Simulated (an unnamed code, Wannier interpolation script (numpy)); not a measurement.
# Strain and the Hall conductivities of FeNi

Aim: follow the Hall conductivities of FeNi as the cell is strained.

Program: the unnamed code. Level of theory: PBE, plane waves, spinors with spin–orbit coupling; Wannier interpolation. Results are calculated unless marked as measured.

### Step 1. Starting point

Symmetry: Cmmm, No. 65, orthorhombic system. Conventional cell: a = 2.874 Å, b = 3.963 Å, c = 3.949 Å, α = 90.00°, β = 90.00°, γ = 90.00°. Nearest to Fe lie 4 Ni at 2.44 Å and 4 Fe at 2.45 Å. Nearest to Ni lie 4 Fe at 2.44 Å and 4 Ni at 2.45 Å. Farther neighbours are not listed.

The cell is taken from the Materials Project. The cell comes from a database of computed structures and need not be a phase that has been made.

### Step 2. Self-consistent run, the unnamed code

Without spin–orbit coupling the anomalous Hall conductivity of a collinear magnet vanishes, so the run uses two-component states. It also sets the energy scale for the windows of the Wannier step. With the coupling on, the direction of the moments lowers the symmetry and decides which components may be finite. A path through the zone is solved too, as a test for the model.

Starting order: parallel moments, majority spin along (0.00, 0.00, 1.00).

File input.yaml:

```yaml
crystal:
  lattice:
    - [1.437016, -1.981312, 0.0]
    - [1.437016, 1.981312, 0.0]
    - [0.0, 0.0, 3.949288]
  atoms:
    - { symbol: Fe, position: [0.0, 0.0, 0.0], spin: 2.8, spin_axis: [0.0, 0.0, 1.0] }
    - { symbol: Ni, position: [0.5, 0.5, 0.5], spin: 1.0, spin_axis: [0.0, 0.0, 1.0] }
kpoints:
  mp_grid: { grid: [9, 9, 5] }
  band_path:
    path:
      - [0.0, 0.0, 0.0]
      - [-0.5, 0.5, 0.0]
      - [-0.3815096059, 0.6184903941, 0.0]
      - [0.3815096059, 0.3815096059, 0.0]
      - [0.0, 0.0, 0.0]
      - [0.0, 0.0, 0.5]
    npoints: 15
scf:
  occupations: { method: fermi_dirac, width: 0.05 }
  n_extra_bands: 20
  max_iter: 120
hamiltonian:
  xc: pbe
  pseudopotentials: { kind: nc_fr }
magnetization:
  noncollinear: true
  spin_orbit: true
basis:
  ecutwfc: 1070.0
output:
  write_bands: true
  eigenvalues: true
checkpoint:
  write: ck
```

Started as:

```
$ dft run input.yaml --threads 2 --pin off --max-ram 5120MiB --backend cpu --events-out ev --progress --plain --runs-dir out
```

Numbers of over 12 decimals in the logs are rounded to 6 here.

The log of the run:

```text
Warning: basis.ecutwfc = 1070 eV is below the records' recommended 1333.357926 eV, and the density's cutoff is lower with it unless basis.ecutrho_ratio is high enough to keep the records' density cutoff: compare with a run at a higher cutoff
scf.n_extra_bands = 20 over 34 filled bands (N_el = 34.0): the run solves 54 bands
Engine: dft, aarch64-unknown-linux-gnu
Pseudopotentials: kind: nc_fr
[...]
k-point 0: bands = [... 30 lower, 17.4368, 17.6581, 18.0740, 18.2337, 18.3768, 18.7672, 18.7799, 20.2277, ... 16 higher]
  k-point 1: bands = [... 30 lower, 17.3754, 17.4800, 17.5623, 17.7437, 17.9789, 18.0721, 18.5008, 20.1746, ... 16 higher]
  k-point 2: bands = [... 30 lower, 17.2636, 17.3293, 17.3952, 17.5918, 17.7623, 18.0643, 18.0935, 19.6995, ... 16 higher]
  k-point 74: bands = [... 30 lower, 17.9094, 18.2575, 18.5527, 18.9726, 19.4375, 20.9696, 21.3094, 22.2519, ... 16 higher]
[key lines of the parts left out:]
SCF converged after 14 iterations
Magnetization: |M| = 3.2559 μB,  M = (-0.0000, +0.0000, +3.2559) μB
Free energy (F): -7975.274665 eV
Fermi energy:    18.601184 eV
```

Elapsed: 85 s, on 2 threads of Arm Neoverse V1, shared host; peak memory 0.66 GiB.

Read from the output:

```
Fermi energy  : 18.60 eV
magnetization : 3.256 μB
```

The run ends ferromagnetic, in the typed pattern.

The cutoff lies under the one recommended for these potentials, to save time; total energies need not be converged at it.

### Step 3. The Wannier set

The dense sums are done on a tight-binding model made from this coarse mesh. The frozen window covers the Fermi energy, where the model has to be best; the outer window reaches high to give the trial orbitals states to project on.

Trial orbitals: Fe 4s, Fe 4p, Fe 3d, Ni 4s, Ni 4p and Ni 3d (36 spinor functions). The windows are counted from the Fermi energy of the run before: outer to 48.0 eV above it, frozen to 3.0 eV.

input.yaml, the sections that differ from step 2:

```yaml
kpoints:
  mp_grid: { grid: [9, 9, 5] }
checkpoint:
  read: ck
  post_process_only: true
output:
  wannier:
    kmesh: [6, 6, 4]
    projections:
      - { species: Fe, l: s, shell: 4 }
      - { species: Fe, l: p, shell: 4 }
      - { species: Fe, l: d, shell: 3 }
      - { species: Ni, l: s, shell: 4 }
      - { species: Ni, l: p, shell: 4 }
      - { species: Ni, l: d, shell: 3 }
    seedname: w
    disentanglement: { window: [9.47, 66.6], frozen_window: [9.47, 21.6] }
# crystal, scf, hamiltonian, magnetization, basis: as in step 2
```

The log of the run:

```text
[...]
Fe: the file doesn't list 4p, so it is added from the neutral free atom
Ni: the file doesn't list 4p, so it is added from the neutral free atom
[...]
Crystal: 2 atoms, lattice volume = 22.489 Å³
Basis set: ecut = 1070 eV, 1821 PW (Γ)
Bands: 54, of which v1, the nominal top of the filled ones, is band 34 counted from 1 (33 counted from 0)
Symmetry: 4 space group operations + 4 with time reversal
[...]
--- Band table (eV; the first three rows and the last of 75) ---
  k-point 0: bands = [... 30 lower, 17.4368, 17.6581, 18.0740, 18.2337, 18.3768, 18.7672, 18.7799, 20.2277, ... 16 higher]
  k-point 1: bands = [... 30 lower, 17.3754, 17.4800, 17.5623, 17.7437, 17.9789, 18.0721, 18.5008, 20.1746, ... 16 higher]
  k-point 2: bands = [... 30 lower, 17.2636, 17.3293, 17.3952, 17.5918, 17.7623, 18.0643, 18.0935, 19.6995, ... 16 higher]
  k-point 74: bands = [... 30 lower, 17.9094, 18.2575, 18.5527, 18.9726, 19.4375, 20.9696, 21.3094, 22.2519, ... 16 higher]
[key lines of the parts left out:]
Magnetization: |M| = 3.2559 μB,  M = (-0.0000, -0.0000, +3.2559) μB
Free energy (F): -7975.274665 eV
Fermi energy:    18.601184 eV
```

Elapsed: 3.3 min, on 2 threads; peak memory 1.7 GiB.

The run warns that some states missed the solver's threshold; the test on the path below shows whether that reached the model.

The run wrote the overlaps, projections and energies for the next step.

### Step 4. Berry-phase sums

Now the model is summed over the zone. Several meshes show the convergence; the finer ones use the symmetry of the state to skip equivalent points.

A script picks the subspace from the projections, lowers the spread by a short descent, and takes spin and orbital operators from the orthonormalised projections. Pairs of states closer than 0.02 eV are damped in the spin and orbital sums (the key broadening serves the optics alone). Meshes are rounded to multiples of the Wannier mesh, and the results are averaged over the point group, which imposes its zeros and equalities. The tops of the windows are set anew from the energies on the Wannier mesh. Vectors are given as (σ_yz, σ_zx, σ_xy). The axis is that of the majority spin, which the programs print as a positive magnetization (up less down electrons); the magnetic moment of electrons points against their spin, so papers that count along it give the other sign.

File berry.in:

```
seed = w
model = projections
fermi_energy = 18.60118
temperature = 300
threads = 2
electrons = 18
moments = 0.000 -0.000 2.580  -0.000 0.000 0.677
meshes = 12 12 8  30 30 20  42 42 28
reduce_mesh = true
outer_window = 9.47 65.64
frozen_window = 9.47 21.60
subspace_iterations = 15
spread_steps = 150
start = atomic
broadening = 0.1
plane = -0.5 -0.0 -0.5  1 0 0  0 0 1
plane_points = 61
node_window = 0.2
node_mesh = 14
tight_binding_limit = true
bands_file = bands.tsv
path = 0 0 0  -0.5 0.5 0  -0.38150961 0.61849039 0  0.38150961 0.38150961 0  0 0 0  0 0 0.5
check_window = 1.5
```

Started as:

```
$ python berry.py berry.in
```

The log of the run:

```text
Wannier interpolation of Berry-phase quantities

 bands 88, functions 36, k-points 144 (6 6 4), neighbours 8
 states in the outer window: 54 to 71; frozen: 20 to 24
 subspace: Omega_I = 20.0578 A^2 after 15 iterations; least singular value of the projections 7.67e-02; spread descent 45 steps; share on the trial orbitals 0.9909
 total spread 32.5842 A^2
   n      centre (A)                     spread (A^2)
   1    0.0000    0.0000    0.0000     1.3414
   2    0.0000    0.0000    0.0000     1.3646
   3    0.0000    0.0000    0.0000     1.5414
   4    0.0000    0.0000    0.0000     1.5887
   5    0.0000    0.0000    0.0000     1.5456
   6    0.0000    0.0000    0.0000     1.5979
[...]
sums are averaged over 8 operations of the point group (4 with time reversal)
 Fermi level of the model for 18 electrons at 300 K: 18.5768 eV (-24 meV from the typed one)

 bands on the path within 1.5 eV of the Fermi level: miss against the run's own, r.m.s. 5.4 meV, largest 50 meV (1448 levels)
 model ready after 22 s

 anomalous Hall conductivity at the Fermi level (S/cm)
   mesh            T = 0: yz          zx          xy    |  T: yz          zx          xy       seconds   points summed
   12   12    8          0.0         0.0      -313.3  |         0.0         0.0      -311.0       1.9      1152
   30   30   20          0.0         0.0     -1131.7  |         0.0         0.0      -852.4       5.9      3888
   42   42   28          0.0         0.0      -451.4  |         0.0         0.0      -675.4      13.6      9216
 mesh 12 12 8: spin Hall z:xy x:yz y:zx      91.1     579.3     -24.0; orbital     549.2    1914.2    1226.3; Nernst   0.000   0.000   0.527
 mesh 30 30 20: spin Hall z:xy x:yz y:zx    -127.3     414.4     363.7; orbital     506.0    1920.9     947.9; Nernst   0.000   0.000  -1.247
 mesh 42 42 28: spin Hall z:xy x:yz y:zx      -8.3     405.4     193.3; orbital     506.9    1913.4     993.8; Nernst   0.000   0.000  -1.172
 without the off-diagonal position elements, mesh 30 30 20, at T:         0.0         0.0      -848.7
 largest part removed by the averaging on the shifted mesh 12 12 8 (noise of model and mesh): ahc 75, shc 547, ohc 303

 at the Fermi level, T = 300 K: states below 18.002, density of states 1.865 /eV a cell
 anomalous Nernst conductivity yz zx xy (A/(m K)):     0.000     0.000    -1.172
 plasma energies xx yy zz (eV):    6.434    6.470    5.656
 spin moment of the model (muB):    0.000    0.000    3.325
 orbital moment about the atoms (muB):   0.0000   0.0000   0.1004
 spin Hall conductivity ((hbar/e) S/cm); rows current, columns field
   x         0.0        0.0        0.0
             0.0        0.0      405.4
             0.0      -77.4        0.0
   y         0.0        0.0    -1106.9
             0.0        0.0        0.0
           193.3        0.0        0.0
   z         0.0       -8.3        0.0
            -6.0        0.0        0.0
             0.0        0.0        0.0
 orbital (atom-centred) Hall conductivity ((hbar/e) S/cm); rows current, columns field
   x         0.0        0.0        0.0
             0.0        0.0     1913.4
             0.0     -844.1        0.0
   y         0.0        0.0     -770.6
             0.0        0.0        0.0
           993.8        0.0        0.0
   z         0.0      506.9        0.0
          -998.9        0.0        0.0
             0.0        0.0        0.0
[...]
curvature map on 61 x 61 points: largest |Omega| x y z (A^2)      160.0      167.3      308.2

 touching points of neighbouring bands within 0.2 eV: 40 found (17 s; the search isn't exhaustive)
    k (fractional)              lower band  E-EF (eV)  Chern number
  -0.4915   0.0108   0.5000       19       0.042 line or unresolved
   0.0108  -0.4915   0.5000       19       0.042 line or unresolved
  -0.3481  -0.2004   0.0000       18       0.106 line or unresolved
  -0.2004  -0.3481   0.0000       18       0.106 line or unresolved
  -0.0127  -0.0127   0.0739       20       0.106 line or unresolved
  -0.1551  -0.0231  -0.3134       20       0.158 line or unresolved
  -0.0231  -0.1551  -0.3134       20       0.158 line or unresolved
  -0.2552  -0.3060   0.0000       18       0.126 line or unresolved
   0.1599   0.3625   0.0000       18      -0.066 line or unresolved
   0.3625   0.1599   0.0000       18      -0.066 line or unresolved
   0.0731  -0.4083   0.0000       18      -0.144 line or unresolved
  -0.4083   0.0731   0.0000       18      -0.144 line or unresolved
  -0.3386   0.4354   0.0000       16       0.020 line or unresolved
   0.4354  -0.3386   0.0000       16       0.020 line or unresolved
   0.2221  -0.4770  -0.5000       17       0.104 line or unresolved
  -0.4770   0.2221  -0.5000       17       0.104 line or unresolved
   0.4753  -0.0462  -0.5000       18       0.108 line or unresolved
  -0.0462   0.4753  -0.5000       18       0.108 line or unresolved
  -0.0231  -0.1551   0.3134       20       0.158 line or unresolved
  -0.1551  -0.0231   0.3134       20       0.158 line or unresolved
   0.1765   0.1423   0.5000       19      -0.156 line or unresolved
  -0.4861   0.0247   0.5000       17      -0.020 line or unresolved
   0.0247  -0.4861  -0.5000       17      -0.020 line or unresolved
  -0.2223   0.2223   0.3732       20       0.176       +1
   0.2223  -0.2223   0.3732       20       0.176       +1
  -0.4764   0.0452  -0.5000       18       0.105 line or unresolved
   0.0452  -0.4764  -0.5000       18       0.105 line or unresolved
   0.4553  -0.2171  -0.5000       17       0.027 line or unresolved
  -0.2171   0.4553  -0.5000       17       0.027 line or unresolved
   0.1551   0.0231   0.3134       20       0.158 line or unresolved
   0.0231   0.1551   0.3134       20       0.158 line or unresolved
   0.5000  -0.5000   0.2471       15      -0.184 line or unresolved
  -0.0085  -0.1261   0.0000       19      -0.164 line or unresolved
  -0.1261  -0.0085   0.0000       19      -0.164 line or unresolved
  -0.1222   0.3783   0.0000       18      -0.083 line or unresolved
   0.3783  -0.1222   0.0000       18      -0.083 line or unresolved
  -0.2040  -0.1166   0.5000       19      -0.160 line or unresolved
  -0.1166  -0.2040   0.5000       19      -0.160 line or unresolved
   0.1551   0.0231  -0.3134       20       0.158 line or unresolved
   0.0231   0.1551  -0.3134       20       0.158 line or unresolved

 done after 71 s
```

It took 71 s on 2 threads; peak memory 0.71 GiB.

Counting electrons on the dense mesh moves the Fermi energy by -24 meV from the typed one; the mesh and smearing of the self-consistent run and the miss of the model all enter. All sums of the script use the moved value.

The model follows the run's bands within 1.5 eV of the Fermi energy to 5.4 meV r.m.s. and 50 meV at worst, inside the 50 and 400 meV that were set as limits.

On the meshes from coarse to fine the Hall conductivity along the spin axis at 300 K reads -311, -852 and -675 S/cm. The last step changes it by about 26 %, so the sum is not converged.

On the meshes from coarse to fine the spin Hall component z:xy at 300 K reads 91, -127 and -8 (hbar/e) S/cm. The value is small, and the last step changes it by about 119.

T = 300 K, mesh [42, 42, 28]. Table of anomalous Hall conductivity, xy by shift of the Fermi energy, zero at the neutral filling:

| shift of the Fermi energy (eV) | anomalous Hall conductivity, xy (S/cm) |
| --- | --- |
| -1.50 | -878 |
| -1.35 | -822 |
| -1.20 | -1383 |
| -1.05 | -2302 |
| -0.95 | -890 |
| -0.80 | -946 |
| -0.65 | -1298 |
| -0.50 | -691 |
| -0.35 | -821 |
| -0.20 | -562 |
| -0.05 | -882 |
| 0.00 | -675 |
| 0.05 | -710 |
| 0.20 | -534 |
| 0.35 | -327 |
| 0.50 | -125 |
| 0.65 | 8.9 |
| 0.80 | 83.7 |
| 0.95 | -68.7 |
| 1.05 | 90.3 |
| 1.20 | -193 |
| 1.35 | -286 |
| 1.50 | 59.3 |

T = 300 K, mesh [42, 42, 28]. Spin Hall conductivity, z:xy against shift of the Fermi energy, zero at the neutral filling:

| shift of the Fermi energy (eV) | spin Hall conductivity, z:xy ((hbar/e) S/cm) |
| --- | --- |
| -1.50 | -389 |
| -1.35 | 260 |
| -1.20 | 575 |
| -1.05 | 259 |
| -0.95 | 154 |
| -0.80 | 94.2 |
| -0.65 | 447 |
| -0.50 | 376 |
| -0.35 | 290 |
| -0.20 | 107 |
| -0.05 | -11.3 |
| 0.00 | -8.3 |
| 0.05 | -40.8 |
| 0.20 | 9 |
| 0.35 | 28.7 |
| 0.50 | 62.1 |
| 0.65 | 141 |
| 0.80 | 125 |
| 0.95 | 88.2 |
| 1.05 | 79 |
| 1.20 | -5.7 |
| 1.35 | -38.9 |
| 1.50 | 40.3 |

### Step 5. The state with spin–orbit coupling, the unnamed code

The cell is changed (axial strain -0.040, counted from the unstrained cell), and the chain is run anew.

Starting order: parallel moments, majority spin along (0.00, 0.00, 1.00).

The cell differs from the one that the last finished run ended in (a 2.448 → 2.498 Å, b 2.448 → 2.498 Å, c 3.949 → 3.791 Å).

input.yaml, the sections that differ from step 3:

```yaml
crystal:
  lattice:
    - [1.46664831, -2.02216809, 0.0]
    - [1.46664831, 2.02216809, 0.0]
    - [0.0, 0.0, 3.79131648]
  atoms:
    - { symbol: Fe, position: [0.0, 0.0, 0.0], spin: 2.8, spin_axis: [0.0, 0.0, 1.0] }
    - { symbol: Ni, position: [0.5, 0.5, 0.5], spin: 1.0, spin_axis: [0.0, 0.0, 1.0] }
kpoints:
  mp_grid: { grid: [9, 9, 6] }
  band_path:
    path:
      - [0.0, 0.0, 0.0]
      - [-0.5, 0.5, 0.0]
      - [-0.3815096056, 0.6184903944, 0.0]
      - [0.3815096056, 0.3815096056, 0.0]
      - [0.0, 0.0, 0.0]
      - [0.0, 0.0, 0.5]
    npoints: 15
output:
  write_bands: true
  eigenvalues: true
checkpoint:
  write: ck
# scf, hamiltonian, magnetization, basis: as in step 3
```

Started as:

```
$ dft run input.yaml --threads 2 --pin off --max-ram 5120MiB --backend cpu --events-out ev --progress --plain --runs-dir out
```

The log of the run:

```text
[...]
Crystal: 2 atoms, lattice volume = 22.489 Å³
Basis set: ecut = 1070 eV, 1789 PW (Γ)
Bands: 54, of which v1, the nominal top of the filled ones, is band 34 counted from 1 (33 counted from 0)
Symmetry: 4 space group operations + 4 with time reversal
[...]
k-points: 100 of 486 (time reversal used)
[...]
k-point 0: bands = [... 30 lower, 17.4176, 17.8847, 17.9885, 18.3685, 18.6275, 19.5143, 19.5552, 20.2508, ... 16 higher]
  k-point 1: bands = [... 30 lower, 17.4336, 17.7965, 17.9751, 18.0853, 18.1967, 18.2978, 19.0442, 20.1895, ... 16 higher]
  k-point 2: bands = [... 30 lower, 17.2177, 17.3202, 17.5125, 17.5893, 17.7321, 17.9649, 18.5463, 19.7456, ... 16 higher]
  k-point 99: bands = [... 30 lower, 17.7932, 18.0411, 18.2166, 18.8432, 19.4361, 20.8350, 22.2245, 22.3756, ... 16 higher]
[key lines of the parts left out:]
SCF converged after 16 iterations
Magnetization: |M| = 3.3470 μB,  M = (+0.0000, +0.0000, +3.3470) μB
Free energy (F): -7975.253396 eV
Fermi energy:    18.651515 eV
```

Run time: 1.9 min. Hardware: 2 threads; peak memory 0.78 GiB; 3.7 min of CPU time.

This step gave:

* Fermi energy: 18.65 eV
* magnetization: 3.347 μB

The run ends ferromagnetic, in the typed pattern.

### Step 6. The Wannier set

The Wannier step is made anew for this run.

Trial orbitals: Fe 4s, Fe 4p, Fe 3d, Ni 4s, Ni 4p and Ni 3d (36 spinor functions). The windows are counted from the Fermi energy of the run before: outer to 48.0 eV above it, frozen to 3.0 eV.

input.yaml, the sections that differ from step 5:

```yaml
kpoints:
  mp_grid: { grid: [9, 9, 6] }
checkpoint:
  read: ck
  post_process_only: true
output:
  wannier:
    kmesh: [6, 6, 4]
    projections:
      - { species: Fe, l: s, shell: 4 }
      - { species: Fe, l: p, shell: 4 }
      - { species: Fe, l: d, shell: 3 }
      - { species: Ni, l: s, shell: 4 }
      - { species: Ni, l: p, shell: 4 }
      - { species: Ni, l: d, shell: 3 }
    seedname: w
    disentanglement: { window: [9.46, 66.65], frozen_window: [9.46, 21.65] }
# crystal, scf, hamiltonian, magnetization, basis: as in step 5
```

The log of the run:

```text
[...]
Fe: the file doesn't list 4p, so it is added from the neutral free atom
Ni: the file doesn't list 4p, so it is added from the neutral free atom
[...]
Crystal: 2 atoms, lattice volume = 22.489 Å³
Basis set: ecut = 1070 eV, 1789 PW (Γ)
Bands: 54, of which v1, the nominal top of the filled ones, is band 34 counted from 1 (33 counted from 0)
Symmetry: 4 space group operations + 4 with time reversal
[...]
--- Band table (eV; the first three rows and the last of 100) ---
  k-point 0: bands = [... 30 lower, 17.4176, 17.8847, 17.9885, 18.3685, 18.6275, 19.5143, 19.5552, 20.2508, ... 16 higher]
  k-point 1: bands = [... 30 lower, 17.4336, 17.7965, 17.9751, 18.0853, 18.1967, 18.2978, 19.0442, 20.1895, ... 16 higher]
  k-point 2: bands = [... 30 lower, 17.2177, 17.3202, 17.5125, 17.5893, 17.7321, 17.9649, 18.5463, 19.7456, ... 16 higher]
  k-point 99: bands = [... 30 lower, 17.7932, 18.0411, 18.2166, 18.8432, 19.4361, 20.8350, 22.2245, 22.3756, ... 16 higher]
[key lines of the parts left out:]
Magnetization: |M| = 3.3470 μB,  M = (+0.0000, -0.0000, +3.3470) μB
Free energy (F): -7975.253396 eV
Fermi energy:    18.651515 eV
```

The job ended after 3.7 min (2 threads; peak memory 1.7 GiB).

The run warns that some states missed the solver's threshold; the test on the path below shows whether that reached the model.

The run wrote the overlaps, projections and energies for the next step.

(Part 1 of 2 ends here.)

[Logs and program files are shortened in this print: banners, set-up blocks, solver, clock and traceback lines can be left out without a mark of their own.]

[Logs are printed without paths, hosts, clocks, repeated set-up lines and the standing remarks that a program may print on its own settings, such as how far it seeks lower states.]

[Hosts, paths, dates, database ids (printed as entryN), source tags and the programs' standing remarks are cut or masked in the printed files.]

[Where a cell is said to come from a database of computed structures, the database is the Materials Project.]

[Lattice constants of own cells that a recipe calls measured were typed without a cited source.]
